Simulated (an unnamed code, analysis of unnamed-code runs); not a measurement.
# Mg2TiO4 (Imma), V_Mg hop (3.5 Å): attempt frequency at charge −2, part 2 of 2

Aim: the prefactor of a hop in Mg2TiO4 (Imma) (V_Mg hop (3.5 Å), charge −2) from the modes of the moving atom at the start and at the top of a path found beforehand. Model: a cell of 56 host atoms with 1 Mg taken out.

unnamed code; plane-wave PAW DFT, PBEsol; finite-difference force constants of the moving atom alone.

So far. Step 2 (Vibrations of the moving atom at the start point): The three modes are 322, 365 and 375 cm⁻¹: all real, a minimum for this atom with the others held.

### Step 3. Vibrations of the moving atom at the top of the path

The same at the top, where the mode along the path should be imaginary.

Contents of qm2.top.modes/input.yaml:

```yaml
crystal:
  lattice:
    - [5.93160526, 5.95895149, 0.0]
    - [-5.93160526, 5.95895149, 0.0]
    - [0.0, 0.0, 8.47824647]
  atoms:
    - { symbol: Mg, position: [0.36209858, 0.37972316, 0.14117224] }
    - { symbol: Mg, position: [0.36927737, 0.87151298, 0.63624125] }
[... 1 atom line left out ...]
    - { symbol: Mg, position: [0.87005017, 0.88909418, 0.12806209] }
[... 3 atom lines left out ...]
    - { symbol: Mg, position: [-0.00146298, 0.24066079, 0.24699702] }
[... 4 atom lines left out ...]
    - { symbol: Mg, position: [-0.03922284, 0.62949594, 0.33951163] }
[... 5 atom lines left out ...]
    - { symbol: Ti, position: [0.73064762, 0.76706924, 0.51301269] }
[... 1 atom line left out ...]
    - { symbol: Ti, position: [-0.00784936, 0.48308761, -0.00557296] }
[... 3 atom lines left out ...]
    - { symbol: O, position: [0.00766004, 0.73510403, 1.0036934] }
[... 5 atom lines left out ...]
    - { symbol: O, position: [0.74907046, 0.52514921, 0.5049894] }
[... 7 atom lines left out ...]
    - { symbol: O, position: [0.76237229, 0.75427204, 0.28344534] }
[... 2 atom lines left out ...]
    - { symbol: O, position: [0.76134522, 0.23543037, 0.22142853] }
[... 3 atom lines left out ...]
    - { symbol: O, position: [0.76627262, 0.48332522, -0.01038725] }
[... 3 atom lines left out ...]
    - { symbol: O, position: [1.02266019, 0.46880395, 0.20788826] }
[... 4 atom lines left out ...]
    - { symbol: O, position: [0.98275252, 0.76974293, 0.51522579] }
  symmetry: { detect: false }
total_charge: -2
basis:
  ecutwfc: 420
  xc_grid: 2
hamiltonian:
  xc: pbesol
kpoints:
  mp_grid: { grid: [1, 1, 1], shift: [0.25, 0.25, 0.25] }
scf:
  occupations: { method: fixed }
  max_iter: 150
phonons:
  supercell: [1, 1, 1]
  displaced_sites: [12]
  amplitude: 0.02
```

Started as:

```bash
$ dft run input.yaml --threads 4 --pin off --max-ram 14131MiB --backend cpu --events-out ev --progress --plain --runs-dir out
```

Numbers of over 12 decimals in the logs are rounded to 6 here.

Log:

```text
[...]
Crystal: 55 atoms, lattice volume = 599.347 Å³
Basis set: ecut = 420 eV, 11701 PW (Γ), exchange–correlation on 120×120×120 points (8 copies of the dense FFT grid, shifted against one another)
Bands: 275, of which v1, the nominal top of the filled ones, is band 220 counted from 1 (219 counted from 0)
Symmetry: 1 space group operations
k-points: 1
[...]
SCF iter   1: F=—  HF=-66477.957032 eV  |F-HF|=—  |Δ(HF+E_count)|=         —  Δρ=2.09e-2  dr2=1.79e0  ethr=1.77e-3  ⟨swp⟩=4.0  Hψ=952  notcnv=0  defer=51
[...]
SCF iter  15: F=-66477.290514 eV  HF=-66477.290514 eV  |F-HF|=1.60e-10  |Δ(HF+E_count)|=  5.38e-10  Δρ=2.99e-7  dr2=5.52e-10  ethr=1.00e-12  ⟨swp⟩=12.0  Hψ=1352  notcnv=0
SCF 1 converged in 15 iterations: F = -66477.290514 eV  dr2 = 5.52e-10
[...]
SCF iter  13: F=-66477.287244 eV  HF=-66477.287244 eV  |F-HF|=0.00e0  |Δ(HF+E_count)|=  1.46e-11  Δρ=3.30e-8  dr2=6.31e-12  ethr=1.00e-12  ⟨swp⟩=4.0  Hψ=762  notcnv=0
SCF 2 converged in 13 iterations: F = -66477.287244 eV  dr2 = 6.31e-12
[...]
SCF iter   8: F=-66477.286978 eV  HF=-66477.286978 eV  |F-HF|=0.00e0  |Δ(HF+E_count)|=  2.91e-11  Δρ=8.01e-8  dr2=3.78e-11  ethr=1.00e-12  ⟨swp⟩=3.0  Hψ=873  notcnv=0
SCF 3 converged in 8 iterations: F = -66477.286978 eV  dr2 = 3.78e-11
[...]
SCF iter  12: F=-66477.289853 eV  HF=-66477.289853 eV  |F-HF|=7.28e-11  |Δ(HF+E_count)|=  1.02e-10  Δρ=1.19e-7  dr2=8.99e-11  ethr=1.00e-12  ⟨swp⟩=4.0  Hψ=869  notcnv=0
SCF 4 converged in 12 iterations: F = -66477.289853 eV  dr2 = 8.99e-11
[...]
SCF iter   8: F=-66477.289789 eV  HF=-66477.289789 eV  |F-HF|=4.37e-11  |Δ(HF+E_count)|=  5.82e-11  Δρ=1.16e-7  dr2=9.06e-11  ethr=1.00e-12  ⟨swp⟩=4.0  Hψ=870  notcnv=0
SCF 5 converged in 8 iterations: F = -66477.289789 eV  dr2 = 9.06e-11
[...]
SCF iter  12: F=-66477.287603 eV  HF=-66477.287603 eV  |F-HF|=7.28e-11  |Δ(HF+E_count)|=  5.82e-11  Δρ=1.24e-7  dr2=9.94e-11  ethr=1.00e-12  ⟨swp⟩=4.0  Hψ=865  notcnv=0
SCF 6 converged in 12 iterations: F = -66477.287603 eV  dr2 = 9.94e-11
[...]
SCF iter   8: F=-66477.287560 eV  HF=-66477.287560 eV  |F-HF|=1.46e-11  |Δ(HF+E_count)|=  2.91e-11  Δρ=7.94e-8  dr2=3.62e-11  ethr=1.00e-12  ⟨swp⟩=3.0  Hψ=875  notcnv=0
SCF 7 converged in 8 iterations: F = -66477.287560 eV  dr2 = 3.62e-11
SCF converged after 15 iterations
Free energy (F): -66477.290514 eV
[...]
Internal energy: -66477.290514 eV  (E = F + TS)
E sigma→0 (E₀):  -66477.290514 eV
Fermi energy:    6.830513 eV
[...]
--- Forces (eV/Å), atoms counted from 1 ---
  atom   1  Mg     0.00071779    -0.00137794    -0.00152710
  atom   2  Mg    -0.00132235     0.00065591    -0.00320809
  [... 5 atoms left out ...]
  atom   8  Mg    -0.00033489     0.00092307     0.00321953
  [... 4 atoms left out ...]
  atom  13  Mg     0.00602678     0.00199570     0.00196853
  [... 5 atoms left out ...]
  atom  19  Ti    -0.00027927    -0.00400455    -0.00978024
  [... 1 atom left out ...]
  atom  21  Ti     0.01403222    -0.00907025     0.00813373
  [... 3 atoms left out ...]
  atom  25  O     -0.00259305     0.00574692    -0.00145999
  [... 5 atoms left out ...]
  atom  31  O     -0.00064533    -0.00532666     0.00259244
  [... 7 atoms left out ...]
  atom  39  O      0.00783495     0.00292823    -0.00181210
  [... 6 atoms left out ...]
  atom  46  O     -0.00149259    -0.00094355    -0.00070212
  [... 3 atoms left out ...]
  atom  50  O     -0.01213213     0.00050475    -0.00521253
  [... 4 atoms left out ...]
  atom  55  O      0.00333788    -0.00371850     0.00015735
  max |Σ_I F_I| component: 2.37e-5 eV/Å
--- Band table (eV) ---
[...]
transpose residual: 3.6e-3 eV/Å²
[...]
frequencies among the named sites at Γ of the cell (cm⁻¹): -32.09 261.05 571.08
  unstable modes among the named sites: 1
  frequencies as built, with no sum rule (cm⁻¹): -32.07 261.06 571.08
  zero-point energy: 0.051586 eV/cell   skipped modes (ω ≤ 0): 1, of them read as no rigid motion or as one in doubt: 1 (1.000e0 modes/cell left out, lowest -32.09 cm⁻¹)
[...]
```

Run time: 78 s. Hardware: 4 threads of Arm Neoverse V1, shared host; peak memory 1.2 GiB; 4.9 min of CPU time.

This step gave:

```
free energy                : -66477.2905 eV
frequencies of moving atom : -32.09, 261.1, 571.1 cm⁻¹ (negative: imaginary)
```

The three modes are 32i, 261 and 571 cm⁻¹: one imaginary, a saddle of first order for this atom with the others held.

### Step 4. Attempt frequency and hop rate

Analysis of the runs above: harmonic transition-state theory from the moving atom's modes alone (Vineyard), PBEsol.

It gives:

```yaml
attempt_frequency: 8.863 THz
```

Table of hop rate by temperature:

| temperature (K) | hop rate (1/s) |
| --- | --- |
| 200 | 1.5e-24 |
| 300 | 2.8e-12 |
| 400 | 3.7e-6 |
| 600 | 4.95 |
| 800 | 5725 |
| 1000 | 3.9e5 |

### Step 5. Results

| Item | Value |
| --- | --- |
| attempt frequency (attempt frequency and hop rate) | 8.86 THz |

The attempt frequency, the product of the three frequencies at the start over that of the two real ones at the top (Vineyard), is 8.9 THz. With the barrier of 1.46 eV it gives 4.9e+00 hops a second at 600 K along this one path; equivalent neighbouring sites multiply that. The host's atoms were held, though they move along the path too, so the prefactor is rough. Limits: one k-point off the zone centre stands for the whole zone; periodic copies of the defect are only 8.4 Å apart.

[Logs are printed without paths, hosts, clocks, repeated set-up lines and the standing remarks that a program may print on its own settings, such as how far it seeks lower states.]

[Hosts, paths, dates, database ids (printed as entryN), source tags and the programs' standing remarks are cut or masked in the printed files.]
